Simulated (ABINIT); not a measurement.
# RbBr (Pm-3m): a self-consistent loop beyond G0W0, cycle by cycle, part 3 of 3

Aim: iterate the self-energy on RbBr (Pm-3m) and follow the gap from cycle to cycle.

ABINIT 10.8.3; LDA and many-body steps on it, plane waves. Known limits of the many-body steps: not at the basis limit; no spin-orbit coupling; coarse k mesh.

So far. Step 10 (evGW, cycle 1): Against G0W0 in ABINIT (4×4×4 mesh, 54 bands, screening to 106.1 eV, Godby-Needs plasmon pole), the gap moves by +0.915 eV. Step 13 (evGW, cycle 2): Against the cycle before, the gap moves by +0.043 eV.

## (15) Screening, 4×4×4 mesh, 54 bands, screening to 106.1 eV

This step: RPA screening on LDA from quasiparticle energies, plane waves, norm-conserving pseudopotentials.

run.abi reads:

```
acell 3*1.0 Angstrom
rprim 
  4.126077300000 0.000000000000 0.000000000000
  0.000000000000 4.126077300000 0.000000000000
  0.000000000000 0.000000000000 4.126077300000
ntypat 2
znucl 37 35
natom 2
typat 1 2
xred 
  0.000000000000 0.000000000000 0.000000000000
  0.500000000000 0.500000000000 0.500000000000
pp_dirpath "pseudos"
pseudos "Rb.upf, Br.upf"
ecut 18
ngkpt 4 4 4
nshiftk 1
shiftk 0 0 0
kptopt 1
chksymbreak 0
istwfk *1
occopt 1
irdwfk 1
optdriver 3
nband 54
ecuteps 3.9
inclvkb 2
awtr 1
symchi 1
irdqps 1
gwcalctyp 10
nqptdm 9
qptdm 
  0.2500000000 0.0000000000 0.0000000000
  0.5000000000 0.0000000000 0.0000000000
  0.2500000000 0.2500000000 0.0000000000
  0.5000000000 0.2500000000 0.0000000000
  0.5000000000 0.5000000000 0.0000000000
  0.2500000000 0.2500000000 0.2500000000
  0.5000000000 0.2500000000 0.2500000000
  0.5000000000 0.5000000000 0.2500000000
  0.5000000000 0.5000000000 0.5000000000
indata_prefix "in"
outdata_prefix "out"
tmpdata_prefix "tmp"
```

mrgscr.stdin reads:

```
2
merged
q0_SCR
out_SCR
1
```

Run with:

```
$ OMP_NUM_THREADS=1 mpirun -n 4 abinit run.abi > log; mrgscr < mrgscr.stdin
```

The log of the run:

```text
.Version 10.8.3 of ABINIT. v10.8.2 released Aug 2026.

 Symmetries : space group Pm -3 m (#221); Bravais cP (primitive cubic)
[... echo of the input left out ...]
== DATASET  1 ==================================================================
-   mpi_nproc: 4, omp_nthreads: 1 (-1 if OMP is not activated)

--- !DatasetInfo
iteration_state: {dtset: 1, }
dimensions: {natom: 2, nkpt: 10, mband: 54, nsppol: 1, nspinor: 1, nspden: 1, mpw: 1750, }
cutoff_energies: {ecut:  18.0, pawecutdg:  -1.0, }
[...]
q-point number  1        q = ( 0.250000, 0.000000, 0.000000) [r.l.u.]
--------------------------------------------------------------------------------
[... chi0 elements left out ...]
  Average fulfillment of the sum rule on Im[epsilon] for q-point    2 :    106.48  [%]

--------------------------------------------------------------------------------
  q-point number  2        q = ( 0.500000, 0.000000, 0.000000) [r.l.u.]
--------------------------------------------------------------------------------
[... chi0 elements left out ...]
  Average fulfillment of the sum rule on Im[epsilon] for q-point    3 :     94.00  [%]

 [... 7 further q-points ...]
```

The job ended after 9.5 s (4 MPI ranks of Arm Neoverse V1, shared host; peak memory 0.45 GiB; 38 s of CPU time).

Numbers from this step:

```
plasma frequency                    : 17.72 eV
plane waves in the screening matrix : 179
```

This screening reads the quasiparticle levels of the cycle before.

## (16) evGW, cycle 3

This step: evGW on LDA, plane waves, norm-conserving pseudopotentials.

Changes to run.abi since step 15:

```diff
@@ -23,12 +23,10 @@
 irdwfk 1
-optdriver 3
+optdriver 4
 nband 54
-ecuteps 3.9
-inclvkb 2
-awtr 1
-symchi 1
-irdqps 1
 gwcalctyp 10
-nqptdm 9
-qptdm 
+ecutsigx 18
+symsigma 1
+nkptgw 10
+kptgw 
+  0.0000000000 0.0000000000 0.0000000000
   0.2500000000 0.0000000000 0.0000000000
@@ -42,2 +40,17 @@
   0.5000000000 0.5000000000 0.5000000000
+bdgw 
+  1 14
+  1 14
+  1 14
+  1 14
+  1 14
+  1 14
+  1 14
+  1 14
+  1 14
+  1 14
+ecuteps 3.9
+irdscr 1
+ppmodel 1
+irdqps 1
 indata_prefix "in"
```

Run with:

```
$ OMP_NUM_THREADS=1 mpirun -n 4 abinit run.abi > log
```

The log of the run:

```text
.Version 10.8.3 of ABINIT. v10.8.2 released Aug 2026.

 Symmetries : space group Pm -3 m (#221); Bravais cP (primitive cubic)
[... echo of the input left out ...]
== DATASET  1 ==================================================================
-   mpi_nproc: 4, omp_nthreads: 1 (-1 if OMP is not activated)

--- !DatasetInfo
iteration_state: {dtset: 1, }
dimensions: {natom: 2, nkpt: 10, mband: 54, nsppol: 1, nspinor: 1, nspden: 1, mpw: 1750, }
cutoff_energies: {ecut:  18.0, pawecutdg:  -1.0, }
[...]
.  kptgw no:  3; Maximum DeltaE = (  -5.738  -0.096) for band index:  1
[...]
.  kptgw no:  9; Maximum DeltaE = (  -6.150  -0.165) for band index:  1
.  kptgw no: 10; Maximum DeltaE = (  -8.797  -0.013) for band index:  1

== END DATASET(S) ==============================================================
================================================================================

 -outvars: echo values of variables after computation  --------
           etotal      0.0000000000E+00
            nband          54
             nkpt          10
          spgroup         221
 [... the other variables as echoed above ...]

 Calculation completed.
```

Elapsed: 72 s, on 4 MPI ranks; peak memory 0.67 GiB; 4.8 min of CPU time.

Numbers from this step:

```
quasiparticle gap on the mesh                         : 7.103 eV
gap of the density functional on the mesh             : 3.673 eV
k of the valence top                                  : 0.5, 0.5, 0
k of the conduction bottom                            : 0, 0, 0
least direct quasiparticle gap on the computed points : 7.283 eV
```

Against the cycle before, the gap moves by +0.027 eV.

## (17) Screening, 4×4×4 mesh, 54 bands, screening to 106.1 eV

This step: RPA screening on LDA, plane waves, norm-conserving pseudopotentials.

run.abi reads:

```
acell 3*1.0 Angstrom
rprim 
  4.126077300000 0.000000000000 0.000000000000
  0.000000000000 4.126077300000 0.000000000000
  0.000000000000 0.000000000000 4.126077300000
ntypat 2
znucl 37 35
natom 2
typat 1 2
xred 
  0.000000000000 0.000000000000 0.000000000000
  0.500000000000 0.500000000000 0.500000000000
pp_dirpath "pseudos"
pseudos "Rb.upf, Br.upf"
ecut 18
ngkpt 4 4 4
nshiftk 1
shiftk 0 0 0
kptopt 1
chksymbreak 0
istwfk *1
occopt 1
irdwfk 1
optdriver 3
nband 54
ecuteps 3.9
inclvkb 2
awtr 1
symchi 1
gwcalctyp 10
mbpt_sciss 3.675 eV
nqptdm 1
qptdm 
  0 0 0
indata_prefix "in"
outdata_prefix "out"
tmpdata_prefix "tmp"
```

The log of the run:

```text
.Version 10.8.3 of ABINIT. v10.8.2 released Aug 2026.

 Symmetries : space group Pm -3 m (#221); Bravais cP (primitive cubic)
[... echo of the input left out ...]
== DATASET  1 ==================================================================
-   mpi_nproc: 4, omp_nthreads: 1 (-1 if OMP is not activated)

--- !DatasetInfo
iteration_state: {dtset: 1, }
dimensions: {natom: 2, nkpt: 10, mband: 54, nsppol: 1, nspinor: 1, nspden: 1, mpw: 1750, }
cutoff_energies: {ecut:  18.0, pawecutdg:  -1.0, }
[...]
[... chi0 elements left out ...]
 For q-point:  0.000010 0.000020 0.000030
  dielectric constant =   2.3507
  dielectric constant without local fields =   2.6799

  Average fulfillment of the sum rule on Im[epsilon] for q-point    1 :     79.29  [%]
[... wings left out ...]
== END DATASET(S) ==============================================================
================================================================================

 -outvars: echo values of variables after computation  --------
           etotal      0.0000000000E+00
            nband          54
             nkpt          10
          spgroup         221
 [... the other variables as echoed above ...]

 Calculation completed.
```

Wall time 3.2 s (4 MPI ranks); peak memory 0.45 GiB.

This step gave:

```yaml
eps_infinity_with_local_fields_on_this_mesh_along_the_program_s_q_direction: 2.351
the_same_without_local_fields: 2.680
plasma_frequency: 17.72 eV
plane_waves_in_the_screening_matrix: 179
```

This screening uses the functional's bands under a rigid shift, the mean opening of the cycle before.

## (18) Screening, 4×4×4 mesh, 54 bands, screening to 106.1 eV

This step: RPA screening on LDA from quasiparticle energies, plane waves, norm-conserving pseudopotentials.

Changes to run.abi since step 17:

```diff
@@ -29,7 +29,15 @@
 symchi 1
+irdqps 1
 gwcalctyp 10
-mbpt_sciss 3.675 eV
-nqptdm 1
+nqptdm 9
 qptdm 
-  0 0 0
+  0.2500000000 0.0000000000 0.0000000000
+  0.5000000000 0.0000000000 0.0000000000
+  0.2500000000 0.2500000000 0.0000000000
+  0.5000000000 0.2500000000 0.0000000000
+  0.5000000000 0.5000000000 0.0000000000
+  0.2500000000 0.2500000000 0.2500000000
+  0.5000000000 0.2500000000 0.2500000000
+  0.5000000000 0.5000000000 0.2500000000
+  0.5000000000 0.5000000000 0.5000000000
 indata_prefix "in"
```

mrgscr.stdin is that of step 15.

Run with:

```
$ OMP_NUM_THREADS=1 mpirun -n 4 abinit run.abi > log; mrgscr < mrgscr.stdin
```

The log of the run:

```text
.Version 10.8.3 of ABINIT. v10.8.2 released Aug 2026.

 Symmetries : space group Pm -3 m (#221); Bravais cP (primitive cubic)
[... echo of the input left out ...]
== DATASET  1 ==================================================================
-   mpi_nproc: 4, omp_nthreads: 1 (-1 if OMP is not activated)

--- !DatasetInfo
iteration_state: {dtset: 1, }
dimensions: {natom: 2, nkpt: 10, mband: 54, nsppol: 1, nspinor: 1, nspden: 1, mpw: 1750, }
cutoff_energies: {ecut:  18.0, pawecutdg:  -1.0, }
[...]
q-point number  1        q = ( 0.250000, 0.000000, 0.000000) [r.l.u.]
--------------------------------------------------------------------------------
[... chi0 elements left out ...]
  Average fulfillment of the sum rule on Im[epsilon] for q-point    2 :    106.66  [%]

--------------------------------------------------------------------------------
  q-point number  2        q = ( 0.500000, 0.000000, 0.000000) [r.l.u.]
--------------------------------------------------------------------------------
[... chi0 elements left out ...]
  Average fulfillment of the sum rule on Im[epsilon] for q-point    3 :     94.34  [%]

 [... 7 further q-points ...]
```

The job ended after 9.6 s (4 MPI ranks; peak memory 0.45 GiB; 38 s of CPU time).

Numbers from this step:

- plasma frequency: 17.72 eV
- plane waves in the screening matrix: 179

This screening reads the quasiparticle levels of the cycle before.

## (19) evGW, cycle 4

This step: evGW on LDA, plane waves, norm-conserving pseudopotentials.

Changes to run.abi since step 18:

```diff
@@ -23,12 +23,10 @@
 irdwfk 1
-optdriver 3
+optdriver 4
 nband 54
-ecuteps 3.9
-inclvkb 2
-awtr 1
-symchi 1
-irdqps 1
 gwcalctyp 10
-nqptdm 9
-qptdm 
+ecutsigx 18
+symsigma 1
+nkptgw 10
+kptgw 
+  0.0000000000 0.0000000000 0.0000000000
   0.2500000000 0.0000000000 0.0000000000
@@ -42,2 +40,17 @@
   0.5000000000 0.5000000000 0.5000000000
+bdgw 
+  1 14
+  1 14
+  1 14
+  1 14
+  1 14
+  1 14
+  1 14
+  1 14
+  1 14
+  1 14
+ecuteps 3.9
+irdscr 1
+ppmodel 1
+irdqps 1
 indata_prefix "in"
```

Run with:

```
$ OMP_NUM_THREADS=1 mpirun -n 4 abinit run.abi > log
```

The log of the run:

```text
.Version 10.8.3 of ABINIT. v10.8.2 released Aug 2026.

 Symmetries : space group Pm -3 m (#221); Bravais cP (primitive cubic)
[... echo of the input left out ...]
== DATASET  1 ==================================================================
-   mpi_nproc: 4, omp_nthreads: 1 (-1 if OMP is not activated)

--- !DatasetInfo
iteration_state: {dtset: 1, }
dimensions: {natom: 2, nkpt: 10, mband: 54, nsppol: 1, nspinor: 1, nspden: 1, mpw: 1750, }
cutoff_energies: {ecut:  18.0, pawecutdg:  -1.0, }
[...]
.  kptgw no:  3; Maximum DeltaE = (   3.563   0.129) for band index:  1
[...]
.  kptgw no:  9; Maximum DeltaE = (   3.743   0.212) for band index:  1
.  kptgw no: 10; Maximum DeltaE = (   3.940   0.230) for band index:  1

== END DATASET(S) ==============================================================
================================================================================

 -outvars: echo values of variables after computation  --------
           etotal      0.0000000000E+00
            nband          54
             nkpt          10
          spgroup         221
 [... the other variables as echoed above ...]

 Calculation completed.
```

Run time: 73 s. Hardware: 4 MPI ranks; peak memory 0.61 GiB; 4.8 min of CPU time.

This step gave:

| Property | Result |
| --- | --- |
| quasiparticle gap on the mesh | 7.092 eV |
| gap of the density functional on the mesh | 3.673 eV |
| k of the valence top | 0.5, 0.5, 0 |
| k of the conduction bottom | 0, 0, 0 |
| least direct quasiparticle gap on the computed points | 7.273 eV |

Against the cycle before, the gap moves by −0.011 eV.

## (20) Screening, 4×4×4 mesh, 54 bands, screening to 106.1 eV

This step: RPA screening on LDA, plane waves, norm-conserving pseudopotentials.

run.abi reads:

```
acell 3*1.0 Angstrom
rprim 
  4.126077300000 0.000000000000 0.000000000000
  0.000000000000 4.126077300000 0.000000000000
  0.000000000000 0.000000000000 4.126077300000
ntypat 2
znucl 37 35
natom 2
typat 1 2
xred 
  0.000000000000 0.000000000000 0.000000000000
  0.500000000000 0.500000000000 0.500000000000
pp_dirpath "pseudos"
pseudos "Rb.upf, Br.upf"
ecut 18
ngkpt 4 4 4
nshiftk 1
shiftk 0 0 0
kptopt 1
chksymbreak 0
istwfk *1
occopt 1
irdwfk 1
optdriver 3
nband 54
ecuteps 3.9
inclvkb 2
awtr 1
symchi 1
gwcalctyp 10
mbpt_sciss 3.665 eV
nqptdm 1
qptdm 
  0 0 0
indata_prefix "in"
outdata_prefix "out"
tmpdata_prefix "tmp"
```

The log of the run:

```text
.Version 10.8.3 of ABINIT. v10.8.2 released Aug 2026.

 Symmetries : space group Pm -3 m (#221); Bravais cP (primitive cubic)
[... echo of the input left out ...]
== DATASET  1 ==================================================================
-   mpi_nproc: 4, omp_nthreads: 1 (-1 if OMP is not activated)

--- !DatasetInfo
iteration_state: {dtset: 1, }
dimensions: {natom: 2, nkpt: 10, mband: 54, nsppol: 1, nspinor: 1, nspden: 1, mpw: 1750, }
cutoff_energies: {ecut:  18.0, pawecutdg:  -1.0, }
[...]
[... chi0 elements left out ...]
 For q-point:  0.000010 0.000020 0.000030
  dielectric constant =   2.3517
  dielectric constant without local fields =   2.6813

  Average fulfillment of the sum rule on Im[epsilon] for q-point    1 :     79.26  [%]
[... wings left out ...]
== END DATASET(S) ==============================================================
================================================================================

 -outvars: echo values of variables after computation  --------
           etotal      0.0000000000E+00
            nband          54
             nkpt          10
          spgroup         221
 [... the other variables as echoed above ...]

 Calculation completed.
```

Wall time 3.3 s (4 MPI ranks); peak memory 0.44 GiB; 13 s of CPU time.

This step gave:

```yaml
eps_infinity_with_local_fields_on_this_mesh_along_the_program_s_q_direction: 2.352
the_same_without_local_fields: 2.681
plasma_frequency: 17.72 eV
plane_waves_in_the_screening_matrix: 179
```

This screening uses the functional's bands under a rigid shift, the mean opening of the cycle before.

## (21) Screening, 4×4×4 mesh, 54 bands, screening to 106.1 eV

This step: RPA screening on LDA from quasiparticle energies, plane waves, norm-conserving pseudopotentials.

Changes to run.abi since step 20:

```diff
@@ -29,7 +29,15 @@
 symchi 1
+irdqps 1
 gwcalctyp 10
-mbpt_sciss 3.665 eV
-nqptdm 1
+nqptdm 9
 qptdm 
-  0 0 0
+  0.2500000000 0.0000000000 0.0000000000
+  0.5000000000 0.0000000000 0.0000000000
+  0.2500000000 0.2500000000 0.0000000000
+  0.5000000000 0.2500000000 0.0000000000
+  0.5000000000 0.5000000000 0.0000000000
+  0.2500000000 0.2500000000 0.2500000000
+  0.5000000000 0.2500000000 0.2500000000
+  0.5000000000 0.5000000000 0.2500000000
+  0.5000000000 0.5000000000 0.5000000000
 indata_prefix "in"
```

mrgscr.stdin is that of step 18.

Run with:

```
$ OMP_NUM_THREADS=1 mpirun -n 4 abinit run.abi > log; mrgscr < mrgscr.stdin
```

The log of the run:

```text
.Version 10.8.3 of ABINIT. v10.8.2 released Aug 2026.

 Symmetries : space group Pm -3 m (#221); Bravais cP (primitive cubic)
[... echo of the input left out ...]
== DATASET  1 ==================================================================
-   mpi_nproc: 4, omp_nthreads: 1 (-1 if OMP is not activated)

--- !DatasetInfo
iteration_state: {dtset: 1, }
dimensions: {natom: 2, nkpt: 10, mband: 54, nsppol: 1, nspinor: 1, nspden: 1, mpw: 1750, }
cutoff_energies: {ecut:  18.0, pawecutdg:  -1.0, }
[...]
q-point number  1        q = ( 0.250000, 0.000000, 0.000000) [r.l.u.]
--------------------------------------------------------------------------------
[... chi0 elements left out ...]
  Average fulfillment of the sum rule on Im[epsilon] for q-point    2 :    106.53  [%]

--------------------------------------------------------------------------------
  q-point number  2        q = ( 0.500000, 0.000000, 0.000000) [r.l.u.]
--------------------------------------------------------------------------------
[... chi0 elements left out ...]
  Average fulfillment of the sum rule on Im[epsilon] for q-point    3 :     94.03  [%]

 [... 7 further q-points ...]
```

It took 9.8 s on 4 MPI ranks; peak memory 0.45 GiB; 39 s of CPU time.

Numbers from this step:

```
plasma frequency                    : 17.72 eV
plane waves in the screening matrix : 179
```

This screening reads the quasiparticle levels of the cycle before.

## (22) evGW, cycle 5

This step: evGW on LDA, plane waves, norm-conserving pseudopotentials.

Changes to run.abi since step 21:

```diff
@@ -23,12 +23,10 @@
 irdwfk 1
-optdriver 3
+optdriver 4
 nband 54
-ecuteps 3.9
-inclvkb 2
-awtr 1
-symchi 1
-irdqps 1
 gwcalctyp 10
-nqptdm 9
-qptdm 
+ecutsigx 18
+symsigma 1
+nkptgw 10
+kptgw 
+  0.0000000000 0.0000000000 0.0000000000
   0.2500000000 0.0000000000 0.0000000000
@@ -42,2 +40,17 @@
   0.5000000000 0.5000000000 0.5000000000
+bdgw 
+  1 14
+  1 14
+  1 14
+  1 14
+  1 14
+  1 14
+  1 14
+  1 14
+  1 14
+  1 14
+ecuteps 3.9
+irdscr 1
+ppmodel 1
+irdqps 1
 indata_prefix "in"
```

Run with:

```
$ OMP_NUM_THREADS=1 mpirun -n 4 abinit run.abi > log
```

The log of the run:

```text
.Version 10.8.3 of ABINIT. v10.8.2 released Aug 2026.

 Symmetries : space group Pm -3 m (#221); Bravais cP (primitive cubic)
[... echo of the input left out ...]
== DATASET  1 ==================================================================
-   mpi_nproc: 4, omp_nthreads: 1 (-1 if OMP is not activated)

--- !DatasetInfo
iteration_state: {dtset: 1, }
dimensions: {natom: 2, nkpt: 10, mband: 54, nsppol: 1, nspinor: 1, nspden: 1, mpw: 1750, }
cutoff_energies: {ecut:  18.0, pawecutdg:  -1.0, }
[...]
.  kptgw no:  3; Maximum DeltaE = (  -5.917  -0.197) for band index:  1
[...]
.  kptgw no:  9; Maximum DeltaE = (  -8.303  -0.225) for band index:  1
.  kptgw no: 10; Maximum DeltaE = (  -7.817  -0.191) for band index:  1

== END DATASET(S) ==============================================================
================================================================================

 -outvars: echo values of variables after computation  --------
           etotal      0.0000000000E+00
            nband          54
             nkpt          10
          spgroup         221
 [... the other variables as echoed above ...]

 Calculation completed.
```

Elapsed: 73 s, on 4 MPI ranks; peak memory 0.67 GiB; 4.9 min of CPU time.

This step gave:

| Property | Result |
| --- | --- |
| quasiparticle gap on the mesh | 7.101 eV |
| gap of the density functional on the mesh | 3.673 eV |
| k of the valence top | 0.5, 0.5, 0 |
| k of the conduction bottom | 0, 0, 0 |
| least direct quasiparticle gap on the computed points | 7.281 eV |

Against the cycle before, the gap moves by +0.009 eV.

## (23) Side by side

Times are wall times on 4 MPI ranks of Arm Neoverse V1, shared host, good to a factor of about two. A run's time includes the screening step that it read.

| run | mesh | bands | screening cutoff (eV) | DFT gap (eV) | gap on the mesh (eV) | direct (eV) | ε∞ used | time |
| --- | --- | --- | --- | --- | --- | --- | --- | --- |
| G0W0 | 4×4×4 | 54 | 106.1 | 3.673 | 6.118 | 6.294 | 2.87 | 17 s |
| evGW0, cycle 1 | 4×4×4 | 54 | 106.1 | 3.673 | 6.613 | 6.794 | 2.87 | 83 s |
| evGW0, cycle 2 | 4×4×4 | 54 | 106.1 | 3.673 | 6.483 | 6.661 | 2.87 | 84 s |
| evGW0, cycle 3 | 4×4×4 | 54 | 106.1 | 3.673 | 6.483 | 6.662 | 2.87 | 83 s |
| evGW, cycle 1 | 4×4×4 | 54 | 106.1 | 3.673 | 7.033 | 7.212 | 2.42 | 86 s |
| evGW, cycle 2 | 4×4×4 | 54 | 106.1 | 3.673 | 7.076 | 7.258 | 2.36 | 85 s |
| evGW, cycle 3 | 4×4×4 | 54 | 106.1 | 3.673 | 7.103 | 7.283 | 2.35 | 85 s |
| evGW, cycle 4 | 4×4×4 | 54 | 106.1 | 3.673 | 7.092 | 7.273 | 2.35 | 85 s |
| evGW, cycle 5 | 4×4×4 | 54 | 106.1 | 3.673 | 7.101 | 7.281 | 2.35 | 86 s |

## (24) Summary of results

```yaml
g0w0: 6.118 eV
evgw0_cycle_1: 6.613 eV
evgw0_cycle_2: 6.483 eV
evgw0_cycle_3: 6.483 eV
evgw_cycle_1: 7.033 eV
evgw_cycle_2: 7.076 eV
evgw_cycle_3: 7.103 eV
evgw_cycle_4: 7.092 eV
evgw_cycle_5: 7.101 eV
known_limits: not at the basis limit; no spin-orbit coupling; coarse k mesh
```

What this shows: Only the bands that the input lists are updated; the others, empty or deep, keep the functional's energies or take a rigid shift. The evGW loop starts from the last levels of evGW0, so its cycles and time come on top of those. evGW0 ends at 6.48 eV, +0.37 eV from G0W0, after 3 cycles that took 3.6 min beside the first screening; the last moved the gap by 0.000 eV. evGW ends at 7.10 eV, +0.98 eV from G0W0, after 5 cycles that took 7.1 min beside the first screening; the last moved the gap by 0.009 eV. The first cycle of evGW0 takes the full correction, without the factor Z, so it overshoots the one-shot value. Bands and cutoff are finite, so the gap is not at the basis limit. The miss can reach some tenths of an eV and take either sign; the mesh is an error of its own. The 4×4×4 mesh is coarse for this cell, which bears on the long-range parts of exchange and screening. In the updated screening the q = 0 part is built from Kohn-Sham bands under a rigid shift, the other q from the quasiparticle levels. The many-body steps are scalar-relativistic: spin-orbit coupling is not in them.

[Paths, hosts, dates, memory and timing lines, banners, echoed tables and standing remarks are left out of the program output.]

[Logs are printed without paths, hosts, clocks, repeated set-up lines and the standing remarks that a program may print on its own settings, such as how far it seeks lower states.]

[Runs of the session that timed out or met a known fault of the program may be left out.]

[Hosts, paths, dates, database ids (printed as entryN), source tags and the programs' standing remarks are cut or masked in the printed files.]

[G0W0 gaps are taken among the corrected bands and points alone; a level outside them can change the order at an edge.]

[Where the unnamed code stands beside ABINIT at settings called matched, ABINIT's density can come from a denser mesh and the files from another edition; pairs whose starting gaps differed by over 0.03 eV were left out, so agreement reads better than it is.]
